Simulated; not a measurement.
# SiO2: deformation potentials from strained cells

Wanted: volume and shear deformation potentials of SiO2, with elastic constants from the same runs. The cell was relaxed beforehand at this level; its volume lies 1.7 % under that of the starting entry.

Method: DFT PBEsol, scalar-relativistic, plane waves, PAW; PAW set soft_1.

## (1) The starting structure

The structure is tetragonal, space group I4_122 (No. 98). Conventional cell: a = 5.649 Å, b = 5.649 Å, c = 11.241 Å, α = 90.00°, β = 90.00°, γ = 90.00°. Si has 4 O at 1.62 to 1.63 Å nearest. Nearest to O lie 2 Si at 1.63 Å. Nearest to O lie 2 Si at 1.62 Å. Farther neighbours and most contacts between anions are not listed.

## (2) Tight relaxation

The runs that follow take small differences, which need a base closer to rest than an ordinary relaxation gives.

input.yaml

```yaml
crystal:
  lattice:
    - [-2.8243851884, 2.8243851884, 5.6205521988]
    - [2.8243851884, -2.8243851884, 5.6205521988]
    - [2.8243851884, 2.8243851884, -5.6205521988]
  atoms:
    - { symbol: Si, position: [0.375, 0.9860925313, 0.1110925313] }
    - { symbol: Si, position: [0.7360925313, 0.125, 0.1110925313] }
    - { symbol: Si, position: [0.0139074687, 0.625, 0.8889074687] }
    - { symbol: Si, position: [0.875, 0.2639074687, 0.8889074687] }
    - { symbol: O, position: [0.7170254343, 0.2829745657, 0.0] }
    - { symbol: O, position: [0.2829745657, 0.7170254343, 0.0] }
    - { symbol: O, position: [0.8658107285, 0.3658107285, 0.5] }
    - { symbol: O, position: [0.8841892715, 0.8841892715, 0.0] }
    - { symbol: O, position: [0.1158107285, 0.1158107285, 0.0] }
    - { symbol: O, position: [0.0329745657, 0.5329745657, 0.0659491314] }
    - { symbol: O, position: [0.4670254343, 0.9670254343, 0.9340508686] }
    - { symbol: O, position: [0.6341892715, 0.1341892715, 0.5] }
kpoints:
  mp_grid: { grid: [6, 6, 6] }
hamiltonian:
  xc: pbesol
  pseudopotentials: { kind: paw, paw: { folder: soft_1 }, xc_functional: pbe }
scf:
  occupations: { method: fixed }
output:
  forces: true
  stress: true
  eigenvalues: true
basis:
  ecutwfc: 600.0
relax:
  adjacent_minimum: "off"
  f_tol: 0.001
  max_steps: 60
  cell: { stress_tol: 0.01 }
```

The run is started by

```console
> dft run input.yaml --threads 4 --pin off --max-ram 16384MiB --backend cpu --events-out ev --progress --plain --runs-dir out
```

Numbers of over 12 decimals in the logs are rounded to 6 here.

Log:

```text
Engine: dft, aarch64-unknown-linux-gnu
Pseudopotentials: kind: paw
Pseudopotential: Si, paw, valence charge 4, recommended cutoff 420 eV (normal), soft_1/Si.paw
Pseudopotential: O, paw, valence charge 6, recommended cutoff 420 eV (normal), soft_1/O.paw
Functional definition: PBEsol
  exchange = pbesol_x
  correlation = pbesol_c
Crystal: 12 atoms, lattice volume = 179.344 Å³
[...]
- { symbol: O, position: [0.716963, 0.283037, 0.0] }
    - { symbol: O, position: [0.283037, 0.716963, 0.0] }
    - { symbol: O, position: [0.865746, 0.365746, 0.5] }
    - { symbol: O, position: [0.884254, 0.884254, 0] }
    - { symbol: O, position: [0.115746, 0.115746, 0] }
    - { symbol: O, position: [0.033037, 0.533037, 0.066074] }
    - { symbol: O, position: [0.466963, 0.966963, 0.933926] }
    - { symbol: O, position: [0.634254, 0.134254, 0.500000] }
[key lines of the parts left out:]
SCF converged after 5 iterations
Free energy (F): -6984.896062 eV
Fermi energy:    1.330128 eV
P = ⅓ Tr σ = 0.0002 GPa (0.002 kbar)
```

The job ended after 41 s (4 threads of Arm Neoverse V2, shared host; peak memory 0.81 GiB).

Little changed from the start: no atom moved by 0.005 Å and no cell edge by 0.1 %.

Numbers from this step:

```
free energy                         : -6984.8961 eV
pressure                            : 1.98e-4 GPa
energy per atom                     : -582.0747 eV
volume per atom                     : 14.94 Å³/atom
VBM k                               : 0, 0, 0
CBM k                               : 0, 0, 0
gap on the ground-state mesh        : 4.893 eV
direct gap on the ground-state mesh : 4.893 eV
```

## (3) Effective masses

Central differences along 13 directions give the curvature at each extremum. Two step lengths are used, which the caption names.

input.yaml

```yaml
crystal:
  lattice:
    - [-2.8239796106, 2.8239796106, 5.621435399]
    - [2.8239796106, -2.8239796106, 5.621435399]
    - [2.8239796106, 2.8239796106, -5.621435399]
  atoms:
    - { symbol: Si, position: [0.375, 0.9860332057, 0.1110332057] }
    - { symbol: Si, position: [0.7360332057, 0.125, 0.1110332057] }
    - { symbol: Si, position: [0.0139667943, 0.625, 0.8889667943] }
    - { symbol: Si, position: [0.875, 0.2639667943, 0.8889667943] }
    - { symbol: O, position: [0.7169627811, 0.2830372189, 0.0] }
    - { symbol: O, position: [0.2830372189, 0.7169627811, 0.0] }
    - { symbol: O, position: [0.8657456301, 0.3657456301, 0.5] }
    - { symbol: O, position: [0.8842543699, 0.8842543699, 0.0] }
    - { symbol: O, position: [0.1157456301, 0.1157456301, 0.0] }
    - { symbol: O, position: [0.0330372189, 0.5330372189, 0.0660744378] }
    - { symbol: O, position: [0.4669627811, 0.9669627811, 0.9339255622] }
    - { symbol: O, position: [0.6342543699, 0.1342543699, 0.5] }
kpoints:
  mp_grid: { grid: [6, 6, 6] }
hamiltonian:
  xc: pbesol
  pseudopotentials: { kind: paw, paw: { folder: soft_1 }, xc_functional: pbe }
scf:
  occupations: { method: gaussian, width: 0.01 }
  n_extra_bands: 18
output:
  eigenvalues: true
  eigenstates:
    kpoints:
      - [0.0, 0.0, 0.0]
      - [-0.003595603, 0.003595603, 0.003595603]
      - [0.003595603, -0.003595603, 0.003595603]
      - [0.007157434, 0.007157434, -0.007157434]
      - [0.0, 0.0, 0.00508495]
      - [-0.00508495, 0.00508495, 0.0]
      - [0.002518595, 0.007603545, -0.002518595]
      - [-0.007603545, -0.002518595, 0.007603545]
      [... 151 more points cut here ...]
basis:
  ecutwfc: 600.0
checkpoint:
  read: start.run
  write: ck
  compress: false
  write_wavefunctions: false
  write_every: 100000
```

Log:

```text
Warning: checkpoint.read: basis.xc_grid differs: saved 2, current 1 (points along each axis for each point of the dense box; where the key is left out runs that use forces, runs that use the stress, dielectric runs by a finite field, finite-displacement phonons, runs of phonons.displacement_patterns under a GGA or a meta-GGA, phonons by method: dfpt, dielectric runs by the response, runs on support functions, runs on [...]
[...]
--- Band table (eV; the first three rows and the last of 30) ---
  k-point 0: bands = [... 28 lower, 0.6323, 0.6323, 1.0732, 1.3302, 6.2232, 8.5963, 8.6089, 10.1640, ... 14 higher]
  k-point 1: bands = [... 28 lower, 0.4896, 0.5560, 1.0455, 1.2552, 6.6492, 8.7889, 8.9304, 10.1433, ... 14 higher]
  k-point 2: bands = [... 28 lower, 0.2327, 0.7179, 0.7796, 1.2336, 7.6023, 9.2235, 9.7305, 10.0920, ... 14 higher]
  k-point 29: bands = [... 28 lower, 0.4946, 0.8065, 0.8261, 0.8261, 7.8381, 7.8381, 9.1811, 9.1811, ... 14 higher]
[key lines of the parts left out:]
SCF converged after 3 iterations
Free energy (F): -6984.896389 eV
Fermi energy:    3.776657 eV
```

It took 79 s on 4 threads; peak memory 1.4 GiB; 5.2 min of CPU time.

Numbers from this step:

```
free energy                     : -6984.8964 eV
gap                             : 4.893 eV
least direct gap at the extrema : 4.893 eV
```

Principal masses from central differences at 0.008 and 0.03 1/Å; none where several bands meet, where no mass tensor could be fitted or where the gap at the point is too small for a parabola. Band extrema:

```
      band  point  k1  k2    k3  valleys in the zone  degeneracy  E - E_VBM (eV)  direct gap there (eV)  m1 (m_e)  m2 (m_e)  m3 (m_e)  DOS mass of one valley (m_e)  conductivity mass (m_e)  non-parabolicity (1/eV)
conduction      Γ   0   0     0                    1           1           4.893                  4.893     0.495     0.571     0.571                         0.544                    0.543                        -
   valence      Γ   0   0     0                    1           1               0                  4.893       1.5      2.61      2.61                          2.17                      2.1                        -
   valence      X   0   0  -0.5                    2           1         -0.0862                  6.968      1.62      2.68      20.3                          4.45                     2.88                        -
```

The refined gap is 4.893 eV, within a few meV of the value on the ground-state mesh.

## (4) Strained cell: uniform, +0.5 %

Uniform scaling of the cell gives the volume potentials and the stiffness against it.

The cell differs from the one that the last finished run ended in (a 6.896 → 6.930 Å, b 6.896 → 6.930 Å, c 6.896 → 6.930 Å).

input.yaml

```yaml
crystal:
  lattice:
    - [-2.8380995087, 2.8380995087, 5.649542576]
    - [2.8380995087, -2.8380995087, 5.649542576]
    - [2.8380995087, 2.8380995087, -5.649542576]
  atoms:
    - { symbol: Si, position: [0.375, 0.9860332057, 0.1110332057] }
    - { symbol: Si, position: [0.7360332057, 0.125, 0.1110332057] }
    - { symbol: Si, position: [0.0139667943, 0.625, 0.8889667943] }
    - { symbol: Si, position: [0.875, 0.2639667943, 0.8889667943] }
    - { symbol: O, position: [0.7169627811, 0.2830372189, 0.0] }
    - { symbol: O, position: [0.2830372189, 0.7169627811, 0.0] }
    - { symbol: O, position: [0.8657456301, 0.3657456301, 0.5] }
    - { symbol: O, position: [0.8842543699, 0.8842543699, 0.0] }
    - { symbol: O, position: [0.1157456301, 0.1157456301, 0.0] }
    - { symbol: O, position: [0.0330372189, 0.5330372189, 0.0660744378] }
    - { symbol: O, position: [0.4669627811, 0.9669627811, 0.9339255622] }
    - { symbol: O, position: [0.6342543699, 0.1342543699, 0.5] }
kpoints:
  mp_grid: { grid: [4, 4, 4] }
hamiltonian:
  xc: pbesol
  pseudopotentials: { kind: paw, paw: { folder: soft_1 }, xc_functional: pbe }
scf:
  occupations: { method: gaussian, width: 0.01 }
  n_extra_bands: 11
output:
  forces: true
  stress: true
  eigenvalues: true
  eigenstates: { kpoints: [[0.0, 0.0, 0.0], [0.0, 0.0, 0.0]] }
  write_potential: true
  volumetric_format: npy
basis:
  ecutwfc: 600.0
relax:
  adjacent_minimum: "off"
  f_tol: 0.002
  max_steps: 30
```

Log:

```text
[...]
- { symbol: O, position: [0.719809, 0.280191, 0.0] }
    - { symbol: O, position: [0.280191, 0.719809, 0.0] }
    - { symbol: O, position: [0.866460, 0.366460, 0.500000] }
    - { symbol: O, position: [0.883540, 0.883540, 0] }
    - { symbol: O, position: [0.116460, 0.116460, 0] }
    - { symbol: O, position: [0.030191, 0.530191, 0.060382] }
    - { symbol: O, position: [0.469809, 0.969809, 0.939618] }
    - { symbol: O, position: [0.633540, 0.133540, 0.500000] }
[key lines of the parts left out:]
SCF converged after 4 iterations
Free energy (F): -6984.886898 eV
Fermi energy:    3.616372 eV
P = ⅓ Tr σ = -1.0754 GPa (-10.754 kbar)
```

It took 22 s on 4 threads; peak memory 0.7 GiB.

Step by step:

```
step  energy less that of the first step (eV)  largest force component (eV/Å)
   1                                   0.0000                          0.1515
   2                                  -0.0058                          0.1120
   3                                  -0.0108                          0.0284
   4                                  -0.0109                          0.0024
   5                                  -0.0109                          0.0001
```

Forces are held to the 8 operations that the run works with; a distortion that breaks them can't arise in this run.

The atoms that moved most (Å):

```
atom      dx      dy     dz  length
  O6   0.016  -0.016  0.000   0.023
  O5  -0.016   0.016  0.000   0.023
 O11   0.016   0.016  0.000   0.023
 O10  -0.016  -0.016  0.000   0.023
 Si3   0.000  -0.009  0.000   0.009
 Si2   0.000   0.009  0.000   0.009
 Si1   0.009   0.000  0.000   0.009
 Si4  -0.009   0.000  0.000   0.009
```

The relaxed structure:

```xyz
12
Lattice="-2.8381 2.8381 5.6495 2.8381 -2.8381 5.6495 2.8381 2.8381 -5.6495" Properties=species:S:1:pos:R:3 pbc="T T T"
Si    2.0579   -1.4190    7.0619
Si   -1.4190    2.0579    4.2372
Si    4.2571    0.7802   -1.4124
Si    0.7802    4.2571    1.4124
O    -1.2477    1.2477    5.6495
O     1.2477   -1.2477    5.6495
O     0.0000    2.8381    4.1407
O     0.0000    0.0000    9.9832
O     0.0000    0.0000    1.3159
O     1.5904   -1.2477    2.8248
O     4.0858    1.2477    2.8248
O     0.0000    2.8381    1.5089
```

From the run's Fermi level; bands 1 to 32 are filled. Levels at the listed points:

```
k1  k2  k3  band 30 (eV)  band 31 (eV)  band 32 (eV)  band 33 (eV)  band 34 (eV)  band 35 (eV)
 0   0   0        -3.105        -2.682        -2.438         2.438         4.774          4.78
 0   0   0        -3.105        -2.682        -2.438         2.438         4.774          4.78
```

The pressure is -1.08 GPa.

## (5) Strained cell: uniform, -0.5 %

The opposite sign, so that central differences cancel the even orders.

The cell differs from the one that the last finished run ended in (a 6.930 → 6.861 Å, b 6.930 → 6.861 Å, c 6.930 → 6.861 Å).

input.yaml, as its differences from that of step 4:

```diff
@@ -2,5 +2,5 @@
   lattice:
-    - [-2.8380995087, 2.8380995087, 5.649542576]
-    - [2.8380995087, -2.8380995087, 5.649542576]
-    - [2.8380995087, 2.8380995087, -5.649542576]
+    - [-2.8098597126, 2.8098597126, 5.5933282221]
+    - [2.8098597126, -2.8098597126, 5.5933282221]
+    - [2.8098597126, 2.8098597126, -5.5933282221]
   atoms:
```

Log:

```text
[...]
Crystal: 12 atoms, lattice volume = 176.644 Å³
Basis set: ecut = 600 eV, 5887 PW (Γ), exchange–correlation on 120×120×120 points (8 copies of the dense FFT grid, shifted against one another)
Bands: 43, of which v1, the nominal top of the filled ones, is band 32 counted from 1 (31 counted from 0)
Symmetry: 8 space group operations
[...]
- { symbol: O, position: [0.714099, 0.285901, 0.0] }
    - { symbol: O, position: [0.285901, 0.714099, 0.0] }
    - { symbol: O, position: [0.865067, 0.365067, 0.5] }
    - { symbol: O, position: [0.884933, 0.884933, 0] }
    - { symbol: O, position: [0.115067, 0.115067, 0] }
    - { symbol: O, position: [0.035901, 0.535901, 0.071802] }
    - { symbol: O, position: [0.464099, 0.964099, 0.928198] }
    - { symbol: O, position: [0.634933, 0.134933, 0.5] }
[key lines of the parts left out:]
SCF converged after 2 iterations
Free energy (F): -6984.886844 eV
Fermi energy:    3.939064 eV
P = ⅓ Tr σ = 1.1098 GPa (11.098 kbar)
```

The job ended after 21 s (4 threads; peak memory 0.7 GiB; 81 s of CPU time).

Step by step:

```
step  energy less that of the first step (eV)  largest force component (eV/Å)
   1                                   0.0000                          0.1598
   2                                  -0.0059                          0.1200
   3                                  -0.0114                          0.0336
   4                                  -0.0115                          0.0001
   5                                  -0.0115                          0.0001
```

The run keeps the 8 symmetry operations that it works with, so distortions that break them were not tested.

The atoms that moved most (Å):

```
atom      dx      dy     dz  length
 O11  -0.016  -0.016  0.000   0.023
 O10   0.016   0.016  0.000   0.023
  O5   0.016  -0.016  0.000   0.023
  O6  -0.016   0.016  0.000   0.023
 Si1  -0.009   0.000  0.000   0.009
 Si4   0.009   0.000  0.000   0.009
 Si3   0.000   0.009  0.000   0.009
 Si2   0.000  -0.009  0.000   0.009
```

The relaxed structure:

```xyz
12
Lattice="-2.8099 2.8099 5.5933 2.8099 -2.8099 5.5933 2.8099 2.8099 -5.5933" Properties=species:S:1:pos:R:3 pbc="T T T"
Si    2.0202   -1.4049    6.9917
Si   -1.4049    2.0202    4.1950
Si    4.2148    0.7896   -1.3983
Si    0.7896    4.2148    1.3983
O    -1.2032    1.2032    5.5933
O     1.2032   -1.2032    5.5933
O     0.0000    2.8099    4.0839
O     0.0000    0.0000    9.8994
O     0.0000    0.0000    1.2872
O     1.6067   -1.2032    2.7967
O     4.0130    1.2032    2.7967
O     0.0000    2.8099    1.5095
```

From the run's Fermi level; bands 1 to 32 are filled. Levels at the listed points:

```
k1  k2  k3  band 30 (eV)  band 31 (eV)  band 32 (eV)  band 33 (eV)  band 34 (eV)  band 35 (eV)
 0   0   0        -3.182        -2.724        -2.453         2.453         4.865         4.886
 0   0   0        -3.182        -2.724        -2.453         2.453         4.865         4.886
```

The pressure is 1.11 GPa.

First to last step the energy falls by 0.011 eV; the largest move, 0.023 Å, is that of O11 and 3 other atoms alike.

## (6) Strained cell: along x, +0.5 %

A stretch along x gives the potentials and stresses for that axis.

The cell differs from the one that the last finished run ended in (a 6.861 → 6.901 Å, b 6.861 → 6.901 Å, c 6.861 → 6.901 Å, α 131.6 → 131.4°).

input.yaml, as its differences from that of step 5:

```diff
@@ -2,5 +2,5 @@
   lattice:
-    - [-2.8098597126, 2.8098597126, 5.5933282221]
-    - [2.8098597126, -2.8098597126, 5.5933282221]
-    - [2.8098597126, 2.8098597126, -5.5933282221]
+    - [-2.8380995087, 2.8239796106, 5.621435399]
+    - [2.8380995087, -2.8239796106, 5.621435399]
+    - [2.8380995087, 2.8239796106, -5.621435399]
   atoms:
```

Log:

```text
[...]
Crystal: 12 atoms, lattice volume = 180.217 Å³
Basis set: ecut = 600 eV, 6003 PW (Γ), exchange–correlation on 120×120×120 points (8 copies of the dense FFT grid, shifted against one another)
Bands: 43, of which v1, the nominal top of the filled ones, is band 32 counted from 1 (31 counted from 0)
Symmetry: 4 space group operations
[...]
- { symbol: O, position: [0.718139, 0.282219, 0.000281297] }
    - { symbol: O, position: [0.281938, 0.717858, -0.000281297] }
    - { symbol: O, position: [0.865977, 0.365977, 0.5] }
    - { symbol: O, position: [0.884023, 0.884023, 0] }
    - { symbol: O, position: [0.116167, 0.116167, 0] }
    - { symbol: O, position: [0.031861, 0.532142, 0.064080] }
    - { symbol: O, position: [0.468062, 0.967781, 0.935920] }
    - { symbol: O, position: [0.633833, 0.133833, 0.500000] }
[key lines of the parts left out:]
SCF converged after 5 iterations
Free energy (F): -6984.894604 eV
Fermi energy:    3.725618 eV
P = ⅓ Tr σ = -0.2610 GPa (-2.610 kbar)
```

Run time: 27 s. Hardware: 4 threads; peak memory 0.75 GiB; 1.7 min of CPU time.

Relaxation path:

```
step  energy less that of the first step (eV)  largest force component (eV/Å)
   1                                   0.0000                          0.1635
   2                                  -0.0012                          0.0915
   3                                  -0.0021                          0.0106
   4                                  -0.0021                          0.0013
```

Forces are held to the 4 operations that the run works with; a distortion that breaks them can't arise in this run.

Final coordinates:

```cif
data_structure
_symmetry_space_group_name_H-M 'P 1'
_symmetry_Int_Tables_number 1
_cell_length_a 6.9015
_cell_length_b 6.9015
_cell_length_c 6.9015
_cell_angle_alpha 131.436
_cell_angle_beta 131.693
_cell_angle_gamma 70.919
_cell_volume 180.22
loop_
_atom_site_label
_atom_site_type_symbol
_atom_site_fract_x
_atom_site_fract_y
_atom_site_fract_z
_atom_site_occupancy
Si1 Si 0.37500 0.98651 0.11151 1
Si2 Si 0.73725 0.12500 0.11225 1
Si3 Si 0.01275 0.62500 0.88775 1
Si4 Si 0.87500 0.26349 0.88849 1
O5 O 0.71814 0.28222 0.00028 1
O6 O 0.28194 0.71786 0.99972 1
O7 O 0.86598 0.36598 0.50000 1
O8 O 0.88402 0.88402 0.00000 1
O9 O 0.11617 0.11617 0.00000 1
O10 O 0.03186 0.53214 0.06408 1
O11 O 0.46806 0.96778 0.93592 1
O12 O 0.63383 0.13383 0.50000 1
```

From the run's Fermi level; bands 1 to 32 are filled. Levels at the listed points:

```
k1  k2  k3  band 30 (eV)  band 31 (eV)  band 32 (eV)  band 33 (eV)  band 34 (eV)  band 35 (eV)
 0   0   0        -3.137        -2.699        -2.446         2.446          4.76         4.843
 0   0   0        -3.137        -2.699        -2.446         2.446          4.76         4.843
```

(Continued in part 2 of 2.)

[Launcher and loader lines and one remark on files are left out of these logs.]

[Logs are printed without paths, hosts, clocks, repeated set-up lines and the standing remarks that a program may print on its own settings, such as how far it seeks lower states.]

[Hosts, paths, dates, database ids (printed as entryN), source tags and the programs' standing remarks are cut or masked in the printed files.]
